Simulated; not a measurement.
# Magnetic state of LaCo2P2 from several starts

Does LaCo2P2 prefer parallel or opposed moments?

Main program and level: unnamed code; PBE; plane-wave spin-polarised DFT, collinear, PAW, self-consistent single point; PAW set soft_1.

**Measured values to reproduce.**

“Co-existence of short- and long-range magnetic order in LaCo2P2” (2021, arxiv:2107.02560) quotes from earlier work for LaCo2P2, tetragonal ThCr2Si2-type (polycrystalline, earlier study): moment (ordered moment per Co, perpendicular to [001]) 0.44 ± 0.03 μB [Literature value from an earlier neutron study; in-plane direction not resolved by powder …].

In doubt: warnings of the run leave room for a lower electronic state (step 3), so energies may not be the lowest and differences between runs may mislead.

## (1) The structure

It takes space group I4/mmm (No. 139, tetragonal). Conventional cell: a = 3.800 Å, b = 3.800 Å, c = 11.014 Å, α = 90.00°, β = 90.00°, γ = 90.00°. La has 8 P at 3.15 Å and 8 Co at 3.35 Å nearest. Co has 4 P at 2.20 Å and 4 Co at 2.69 Å and 4 La at 3.35 Å nearest. Nearest to P lie 4 Co at 2.20 Å and 4 La at 3.15 Å. Farther neighbours are not listed.

## (2) Start 1: ferro ++

The first start has every moment pointing the same way.

input.yaml

```yaml
crystal:
  lattice:
    - [-1.9001893235, 1.9001893235, 5.5070500327]
    - [1.9001893235, -1.9001893235, 5.5070500327]
    - [1.9001893235, 1.9001893235, -5.5070500327]
  atoms:
    - { symbol: La, position: [0.0, 0.0, 0.0] }
    - { symbol: Co, position: [0.75, 0.25, 0.5], spin: 2.0 }
    - { symbol: Co, position: [0.25, 0.75, 0.5], spin: 2.0 }
    - { symbol: P, position: [0.35034909, 0.35034909, 0.0] }
    - { symbol: P, position: [0.64965091, 0.64965091, 0.0] }
magnetization:
  spin_polarized: true
kpoints:
  mp_grid: { grid: [12, 12, 12] }
hamiltonian:
  xc: pbe
  pseudopotentials: { kind: paw, paw: { folder: soft_1 } }
scf:
  occupations: { method: fermi_dirac, width: 0.05 }
  lower_state_search: "off"
checkpoint:
  write: ground.run
  compress: false
  write_wavefunctions: false
  write_every: 100000
```

Command:

```
$ dft run input.yaml --threads 4 --pin off --max-ram 8192MiB --backend cpu --events-out ev --progress --plain --runs-dir out
```

Numbers of over 12 decimals in the logs are rounded to 6 here.

Output:

```text
basis.fft_grid_basis auto: the FFT boxes are laid along the combinations [[1, 0, 1], [0, 1, 1], [0, 0, 1]] of the cell's own vectors, 3.800, 3.800 and 6.128 Å long. The dense box has 27×27×45 points. Along the cell's own vectors, as sized, it would have 45×45×45, 2.78 times as many. Of the 16 symmetry operations that the crystal satisfies within crystal.symmetry.tolerance (time reversal apart; of a slab, those that k [...]
Engine: dft, aarch64-unknown-linux-gnu
Pseudopotentials: kind: paw
Pseudopotential: La, paw, valence charge 11, recommended cutoff 420 eV (normal), soft_1/La.paw
Pseudopotential: Co, paw, valence charge 17, recommended cutoff 420 eV (normal), soft_1/Co.paw
Pseudopotential: P, paw, valence charge 5, recommended cutoff 420 eV (normal), soft_1/P.paw
Functional definition: PBE
  parameter kappa = 0.804
  parameter beta = 0.066725
  exchange = pbe_x(kappa = kappa, mu = beta*pi^2/3)
  correlation = pbe_c(beta = beta)
Crystal: 5 atoms, lattice volume = 79.538 Å³
Basis set: ecut = 420 eV, 1567 PW (Γ), FFT grids on a1+a3, a2+a3, a3
Bands: 36, of which v1, the nominal top of the filled ones, is band 28 counted from 1 (27 counted from 0)
Symmetry: 16 space group operations
Space group: I4/mmm (ITA 139), of the structure as read, at distance tolerance 4.3e-5 Å
Magnetic group: BNS 139.531 (UNI 1191), of the structure as read, at distance tolerance 4.3e-5 Å
k-points: 163 of 1728
Non-local potential: La, projectors of the file, l = 0: 3, l = 1: 2, l = 2: 2, l = 3: 3
Non-local potential: Co, projectors of the file, l = 0: 3, l = 1: 2, l = 2: 3, l = 3: 1
Non-local potential: P, projectors of the file, l = 0: 2, l = 1: 2, l = 2: 1
PAW form: soft (Blöchl's): semilocal exchange-correlation on the pseudo side does not see the compensation charge
PAW one-centre angular grid: La, 590 points (default); XC on 64 Gauss nodes
PAW one-centre angular grid: Co, 590 points (default); XC on 64 Gauss nodes
PAW one-centre angular grid: P, 110 points (default); XC on 64 Gauss nodes
Initial density: superposition of atomic densities (chi_scale 0.1, normalization cell, long waves kept (reshape's long-wave potential 0.01 eV rms))
Starting moments: Σ|m| = 4 μB on 2 of 5 sites
Initial wavefunctions: pseudopotential atomic-orbital guess
Functional: x = pbe(κ = 0.804, μ = 0.219515), c = pbe(β = 0.066725)
SCF iter   1: F=—  HF=-18019.902841 eV  |F-HF|=—  |Δ(HF+E_count)|=         —  Δρ=1.12e-1 (↑1.12e-1 ↓5.91e-2)  dr2=2.54e1  dr2_m=6.26e-1  M=2.777 μB ∫|m|=3.182 μB  β_m=0.30  ethr=3.10e-3  ⟨swp⟩=6.3  Hψ=49420  notcnv=0
preconditioner: auto → Kerker (q_TF=auto, 2.566 Å⁻¹)  [metal: Δε(μ)=0.002 eV  Ē_g=7.297 eV  σ=0.050 eV  W_gap=0.01  n_scr=24 (ndim 8)  ℏωp=25.3 eV  f_vac=0.000  D(μ)=7.58/eV (n_scr^D=110)]
spin=Collinear: Kerker preconditioning applied to the charge; magnetization (m = ρ↑ − ρ↓) channel mixes plain (no charge-response kernel on spin).
SCF iter   2: F=—  HF=-18019.360627 eV  |F-HF|=—  |Δ(HF+E_count)|=   5.42e-1  Δρ=1.27e-1 (↑2.25e-2 ↓1.27e-1)  dr2=1.14e1  dr2_m=2.48e0  M=1.860 μB ∫|m|=2.023 μB  β_m=0.30  ethr=3.10e-3  ⟨swp⟩=4.1  Hψ=32991  notcnv=0
SCF iter   3: F=—  HF=-18018.606459 eV  |F-HF|=—  |Δ(HF+E_count)|=   7.54e-1  Δρ=5.19e-2 (↑2.90e-2 ↓5.19e-2)  dr2=4.58e-1  dr2_m=1.11e0  M=1.808 μB ∫|m|=2.065 μB  β_m=0.30  ethr=3.10e-3  ⟨swp⟩=3.1  Hψ=22318  notcnv=0  defer=636
SCF iter   4: F=—  HF=-18018.820632 eV  |F-HF|=—  |Δ(HF+E_count)|=   2.14e-1  Δρ=3.61e-2 (↑2.98e-2 ↓3.61e-2)  dr2=8.60e-2  dr2_m=7.71e-1  M=1.676 μB ∫|m|=1.930 μB  β_m=0.30  ethr=8.33e-4  ⟨swp⟩=3.3  Hψ=17929  notcnv=0  defer=622
SCF iter   5: F=—  HF=-18018.907014 eV  |F-HF|=—  |Δ(HF+E_count)|=   8.64e-2  Δρ=3.07e-2 (↑2.43e-2 ↓3.07e-2)  dr2=5.81e-2  dr2_m=5.48e-1  M=1.572 μB ∫|m|=1.804 μB  β_m=0.30  ethr=1.56e-4  ⟨swp⟩=4.0  Hψ=24403  notcnv=0  defer=626
SCF iter   6: F=—  HF=-18018.938396 eV  |F-HF|=—  |Δ(HF+E_count)|=   3.14e-2  Δρ=2.42e-2 (↑2.42e-2 ↓2.10e-2)  dr2=8.63e-3  dr2_m=3.72e-1  M=1.475 μB ∫|m|=1.714 μB  β_m=0.30  ethr=1.06e-4  ⟨swp⟩=2.8  Hψ=18475  notcnv=0  defer=577
SCF iter   7: F=—  HF=-18018.972459 eV  |F-HF|=—  |Δ(HF+E_count)|=   3.41e-2  Δρ=2.26e-2 (↑2.26e-2 ↓1.54e-2)  dr2=4.22e-2  dr2_m=2.62e-1  M=1.393 μB ∫|m|=1.629 μB  β_m=0.30  ethr=1.57e-5  ⟨swp⟩=2.5  Hψ=18927  notcnv=0  defer=510
SCF iter   8: F=—  HF=-18018.988045 eV  |F-HF|=—  |Δ(HF+E_count)|=   1.56e-2  Δρ=1.66e-2 (↑1.66e-2 ↓1.54e-2)  dr2=1.68e-3  dr2_m=1.87e-1  M=1.331 μB ∫|m|=1.552 μB  β_m=0.30  ethr=1.57e-5  ⟨swp⟩=2.2  Hψ=15878  notcnv=0  defer=507
Mixer restart at iter 8: flushing history
spin-set hold released at iteration 8 (site moments contracting): the magnetisation degrees of freedom join the quasi-Newton model from the next iteration; the mixer history was flushed
SCF iter   9: F=—  HF=-18019.001084 eV  |F-HF|=—  |Δ(HF+E_count)|=   1.30e-2  Δρ=1.35e-2 (↑1.35e-2 ↓1.35e-2)  dr2=2.35e-4  dr2_m=1.33e-1  M=1.279 μB ∫|m|=1.488 μB  β_m=0.43  ethr=3.06e-6  ⟨swp⟩=2.2  Hψ=17122  notcnv=0  defer=476
[...]
SCF iter  11: F=—  HF=-18019.030698 eV  |F-HF|=—  |Δ(HF+E_count)|=   2.02e-3  Δρ=1.18e-3 (↑1.18e-3 ↓7.86e-4)  dr2=1.25e-3  dr2_m=3.75e-4  M=1.028 μB ∫|m|=1.165 μB  β_m=0.61  ethr=4.28e-7  ⟨swp⟩=3.7  Hψ=28296  notcnv=0  defer=481
SCF iter  12: F=—  HF=-18019.031155 eV  |F-HF|=—  |Δ(HF+E_count)|=   4.57e-4  Δρ=6.05e-4 (↑3.67e-4 ↓6.05e-4)  dr2=3.74e-4  dr2_m=7.82e-5  M=1.035 μB ∫|m|=1.165 μB  β_m=0.80  ethr=4.28e-7  ⟨swp⟩=2.1  Hψ=16600  notcnv=0  defer=470
SCF iter  13: F=—  HF=-18019.031316 eV  |F-HF|=—  |Δ(HF+E_count)|=   1.61e-4  Δρ=3.43e-4 (↑3.43e-4 ↓2.50e-4)  dr2=2.56e-4  dr2_m=3.37e-6  M=1.030 μB ∫|m|=1.152 μB  β_m=0.90  ethr=4.28e-7  ⟨swp⟩=2.0  Hψ=16125  notcnv=0  defer=470
SCF iter  14: F=—  HF=-18019.031307 eV  |F-HF|=—  |Δ(HF+E_count)|=   8.63e-6  Δρ=1.51e-4 (↑1.51e-4 ↓1.15e-4)  dr2=4.76e-5  dr2_m=4.16e-7  M=1.030 μB ∫|m|=1.151 μB  β_m=0.56  ethr=4.28e-7  ⟨swp⟩=1.0  Hψ=11400  notcnv=0  defer=470
SCF iter  15: F=—  HF=-18019.031299 eV  |F-HF|=—  |Δ(HF+E_count)|=   8.88e-6  Δρ=1.00e-5 (↑1.00e-5 ↓8.32e-6)  dr2=3.60e-7  dr2_m=2.45e-8  M=1.030 μB ∫|m|=1.151 μB  β_m=0.78  ethr=8.66e-8  ⟨swp⟩=2.1  Hψ=15525  notcnv=0  defer=472
iter 16 did not close the SCF: its close was put off for a magnetic moment that had not settled (scf_convergence_deferred on its scf_iter line)
SCF iter  16: F=-18019.031298 eV  HF=-18019.031298 eV  |F-HF|=3.84e-8  |Δ(HF+E_count)|=   6.81e-8  Δρ=4.13e-6 (↑4.13e-6 ↓3.89e-6)  dr2=7.31e-8  dr2_m=4.61e-9  M=1.030 μB ∫|m|=1.150 μB  β_m=0.89  ethr=1.82e-10  ⟨swp⟩=11.3  Hψ=47115  notcnv=0
iter 17 met the thresholds in force, and the SCF goes on: an eigenvalue changes by 0.80 meV, over its tolerance of 0.50 meV (output.eigenvalues, Limitations)
SCF iter  17: F=-18019.031298 eV  HF=-18019.031298 eV  |F-HF|=3.05e-8  |Δ(HF+E_count)|=   8.79e-9  Δρ=3.68e-6 (↑2.81e-6 ↓3.68e-6)  dr2=3.46e-8  dr2_m=3.28e-10  M=1.030 μB ∫|m|=1.150 μB  β_m=0.93  ethr=1.33e-10  ⟨swp⟩=1.2  Hψ=28860  notcnv=0
SCF iter  18: F=-18019.031298 eV  HF=-18019.031298 eV  |F-HF|=1.55e-9  |Δ(HF+E_count)|=   2.10e-9  Δρ=9.11e-7 (↑9.11e-7 ↓6.74e-7)  dr2=1.96e-9  dr2_m=2.24e-11  M=1.030 μB ∫|m|=1.150 μB  ethr=6.30e-11  ⟨swp⟩=1.5  Hψ=25917  notcnv=0
SCF 1 converged in 18 iterations: F = -18019.031298 eV  dr2 = 1.96e-9
  greatest PAW one-centre occupation: 1.000 electrons in one spin orbital (limit 2), on the Co atom at site 2 (counted from 0), in its partial waves of l = 1
SCF converged after 18 iterations
an eigenvalue changed by more than its tolerance at an iteration that met the thresholds in force, so the SCF went on 1 time: the last check found none over its tolerance
Magnetization: 1.0302 μB (28.0151 up, 26.9849 down)
Absolute magnetization: 1.1525 μB (∫|ρ↑−ρ↓|, with the PAW one-centre terms)
Spin contamination: 0.0341 ħ² per cell (⟨S²⟩ above its minimum at these occupations)
Per-site moments (μB) at R_I (Å): [(0.00647698, 1.300405), (0.505411, 0.906779), (0.505411, 0.906779), (0.00591414, 0.906779), (0.00591414, 0.906779)]
Free energy (F): -18019.031298 eV
Harris-Foulkes:  -18019.031298 eV  (|F-HF|=1.55e-9)
Internal energy: -18019.004646 eV  (E = F + TS)
E sigma→0 (E₀):  -18019.017972 eV
Entropy (-TS):   -0.026653 eV (-5.331 meV/atom)
Fermi energy:    14.342397 eV
--- Per-component energies (eV) ---
  E_band       = -576.449113
  E_kinetic    = 921.372878
  E_local      = -8760.488774  (includes V_loc(G=0)·N_el)
  E_nonlocal   = 1026.843545
  E_hartree    = 3979.979427
  E_xc         = -478.238557
  E_vxc        = -511.505807  (∫ρ·V_xc dr)
  E_paw        = -9684.134216  (= ΣΔE_a)
  E_vpaw       = -1212.635045  (= ΣTr[D̂ρ^β])
  E_aug_tail   = -0.000027  (compensation charges beyond the density's cutoff)
  E_ewald      = -5024.338922
  E_smearing   = -0.026653  (= −TS)
  E_closure    = 0.000000  (closes the sum)
  Σ components = -18019.031298   (vs F -18019.031298, Δ=0.00e0)
```

The job ended after 31 s (4 threads of Arm Neoverse V2, shared host; peak memory 0.83 GiB).

Site moment by atom:

```tsv
atom	site moment (μB)
La1	0.006
Co2	0.505
Co3	0.505
P4	0.006
P5	0.006
```

The run ends ferromagnetic, with moments up to 0.505 μB.

## (3) Start 2: antiferro +−

Now an order with opposed moments, at the same cutoff and smearing.

input.yaml, as its differences from that of step 2:

```diff
@@ -8,3 +8,3 @@
     - { symbol: Co, position: [0.75, 0.25, 0.5], spin: 2.0 }
-    - { symbol: Co, position: [0.25, 0.75, 0.5], spin: 2.0 }
+    - { symbol: Co, position: [0.25, 0.75, 0.5], spin: -2.0 }
     - { symbol: P, position: [0.35034909, 0.35034909, 0.0] }
```

Output:

```text
[...]
Crystal: 5 atoms, lattice volume = 79.538 Å³
Basis set: ecut = 420 eV, 1567 PW (Γ), FFT grids on a1+a3, a2+a3, a3
Bands: 36, of which v1, the nominal top of the filled ones, is band 28 counted from 1 (27 counted from 0)
Symmetry: 8 space group operations
[...]
k-points: 163 of 1728 (time reversal used)
[...]
Starting moments: Σ|m| = 4 μB on 2 of 5 sites
Starting magnetic order: antiferromagnet; an inversion exchanges its spin sublattices: spin-degenerate at every k-point
[...]
SCF iter   1: F=—  HF=-18020.141338 eV  |F-HF|=—  |Δ(HF+E_count)|=         —  Δρ=9.92e-2 (↑9.92e-2 ↓9.92e-2)  dr2=2.98e1  dr2_m=1.05e0  M=0.000 μB ∫|m|=2.887 μB  β_m=0.30  ethr=3.10e-3  ⟨swp⟩=6.3  Hψ=51677  notcnv=0
[...]
SCF iter  28: F=-18018.972277 eV  HF=-18018.972277 eV  |F-HF|=1.09e-11  |Δ(HF+E_count)|=  2.18e-11  Δρ=1.08e-7 (↑1.08e-7 ↓4.46e-8)  dr2=4.23e-12  dr2_m=3.64e-12  M=0.000 μB ∫|m|=0.000 μB  ethr=1.00e-12  ⟨swp⟩=1.0  Hψ=24875  notcnv=0
WARN: the starting moments were not kept: the SCF closed with an absolute magnetisation of 6.8e-6 μB, where they sum to 4 μB in size (2 sites). That is at most 0.1 of that sum. Measured as dr2_m measures the in/out step, that magnetisation stands 4.5e-11 eV from none, at or under the dr2_threshold of 1.0e-7 eV: it is no larger than a step whose dr2_m would equal this threshold. The system may hold no moment; this SCF [...]
The SCF converged. Along the directions that its mixing steps explored, a Ritz value of the dielectric operator 1 − χ₀K read negative at each of the last 4 readings (its real part and the size of its imaginary part sum to between -0.74 and -0.65).
SCF 1 converged in 28 iterations: F = -18018.972277 eV  dr2 = 4.23e-12
[...]
No search for a lower state was made along the close's negative reading: the deck asks for none (scf.lower_state_search: off) (following: asked_to_warn; scf.lower_state_search in the input reference).
SCF converged after 28 iterations
Magnetization: 0.0000 μB (27.5000 up, 27.5000 down)
Absolute magnetization: 0.0000 μB (∫|ρ↑−ρ↓|, with the PAW one-centre terms)
[...]
Per-site moments (μB) at R_I (Å): [(3.5817664695273636e-8, 1.300405), (3.5135009153671985e-6, 0.906779), (-1.8955342313209798e-6, 0.906779), (5.852884101963352e-8, 0.906779), (5.852884101580294e-8, 0.906779)]
Free energy (F): -18018.972277 eV
[...]
Internal energy: -18018.923334 eV  (E = F + TS)
E sigma→0 (E₀):  -18018.947805 eV
Entropy (-TS):   -0.048942 eV (-9.788 meV/atom)
Fermi energy:    14.391108 eV
[...]
```

It took 74 s on 4 threads; peak memory 0.85 GiB.

The site moment vanishes on all atoms.

The run ends non-magnetic by the rule used here (no moment over 0.15 μB; the largest is 0.000), 11.8 meV an atom above the first run in free energy.

## (4) Start 3: antiferro q=(0,0,1/2) +−−+

Wavevectors q are in fractions of the reciprocal vectors of the first cell as typed.

This order needs a doubled cell of 10 atoms.

input.yaml, the sections that differ from step 3:

```yaml
crystal:
  lattice:
    - [-1.9001893235, 1.9001893235, 5.5070500327]
    - [1.9001893235, -1.9001893235, 5.5070500327]
    - [3.800378647, 3.800378647, -11.0141000654]
  atoms:
    - { symbol: La, position: [0.0, 0.0, 0.0] }
    - { symbol: La, position: [0.0, 0.0, 0.5] }
    - { symbol: Co, position: [0.75, 0.25, 0.25], spin: 2.0 }
    - { symbol: Co, position: [0.75, 0.25, 0.75], spin: -2.0 }
    - { symbol: Co, position: [0.25, 0.75, 0.25], spin: -2.0 }
    - { symbol: Co, position: [0.25, 0.75, 0.75], spin: 2.0 }
    - { symbol: P, position: [0.35034909, 0.35034909, 0.0] }
    - { symbol: P, position: [0.35034909, 0.35034909, 0.5] }
    - { symbol: P, position: [0.64965091, 0.64965091, 0.0] }
    - { symbol: P, position: [0.64965091, 0.64965091, 0.5] }
kpoints:
  mp_grid: { grid: [12, 12, 6] }
# magnetization, hamiltonian, scf, checkpoint: as in step 3
```

Output:

```text
[...]
Crystal: 10 atoms, lattice volume = 159.075 Å³
Basis set: ecut = 420 eV, 3111 PW (Γ), FFT grids on a1+a2+a3, a2, −a1+a2
Bands: 71, of which v1, the nominal top of the filled ones, is band 55 counted from 1 (54 counted from 0)
Symmetry: 8 space group operations
[...]
k-points: 154 of 864
[...]
Starting moments: Σ|m| = 8 μB on 4 of 10 sites
[...]
Free energy (F): -36037.982756 eV
[...]
Internal energy: -36037.912123 eV  (E = F + TS)
E sigma→0 (E₀):  -36037.947440 eV
Entropy (-TS):   -0.070633 eV (-7.063 meV/atom)
Fermi energy:    14.380607 eV
[...]
[key lines of the parts left out:]
SCF converged after 18 iterations
Magnetization: 0.0000 μB (55.0000 up, 55.0000 down)
```

Run time: 68 s. Hardware: 4 threads; peak memory 2 GiB; 4.5 min of CPU time.

Site moment by atom:

```tsv
atom	site moment (μB)
La1	0.000
La2	0.000
Co3	0.360
Co4	-0.360
Co5	-0.360
Co6	0.360
P7	0.000
P8	0.000
P9	0.000
P10	0.000
```

The run ends antiferromagnetic, with moments up to 0.360 μB, 7.98 meV an atom above the first run in free energy.

## (5) Run 4 (antiferro q=(0,0,1/2) +−+−)

The density is converged from the given moments; the state reached depends on that start.

The cell is doubled to 10 atoms to hold this order.

input.yaml, as its differences from that of step 4:

```diff
@@ -10,4 +10,4 @@
     - { symbol: Co, position: [0.75, 0.25, 0.75], spin: -2.0 }
-    - { symbol: Co, position: [0.25, 0.75, 0.25], spin: -2.0 }
-    - { symbol: Co, position: [0.25, 0.75, 0.75], spin: 2.0 }
+    - { symbol: Co, position: [0.25, 0.75, 0.25], spin: 2.0 }
+    - { symbol: Co, position: [0.25, 0.75, 0.75], spin: -2.0 }
     - { symbol: P, position: [0.35034909, 0.35034909, 0.0] }
```

Output:

```text
[...]
Crystal: 10 atoms, lattice volume = 159.075 Å³
Basis set: ecut = 420 eV, 3111 PW (Γ), FFT grids on a1+a2+a3, a2, −a1+a2
Bands: 71, of which v1, the nominal top of the filled ones, is band 55 counted from 1 (54 counted from 0)
Symmetry: 8 space group operations
[...]
k-points: 154 of 864
[...]
Starting moments: Σ|m| = 8 μB on 4 of 10 sites
[...]
Free energy (F): -36037.981612 eV
[...]
Internal energy: -36037.910736 eV  (E = F + TS)
E sigma→0 (E₀):  -36037.946174 eV
Entropy (-TS):   -0.070875 eV (-7.088 meV/atom)
Fermi energy:    14.383747 eV
[...]
[key lines of the parts left out:]
SCF converged after 17 iterations
Magnetization: 0.0000 μB (55.0000 up, 55.0000 down)
```

It took 68 s on 4 threads; peak memory 1.9 GiB; 4.5 min of CPU time.

The run ends antiferromagnetic, with moments up to 0.354 μB, 8.10 meV an atom above the first run in free energy.

(Continued in part 2 of 2.)

[Logs and program files are shortened in this print: banners, set-up blocks, solver, clock and traceback lines can be left out without a mark of their own.]

[Logs are printed without paths, hosts, clocks, repeated set-up lines and the standing remarks that a program may print on its own settings, such as how far it seeks lower states.]

[Hosts, paths, dates, database ids (printed as entryN), source tags and the programs' standing remarks are cut or masked in the printed files.]

[Where a cell is said to come from a database of computed structures, the database is the Materials Project.]
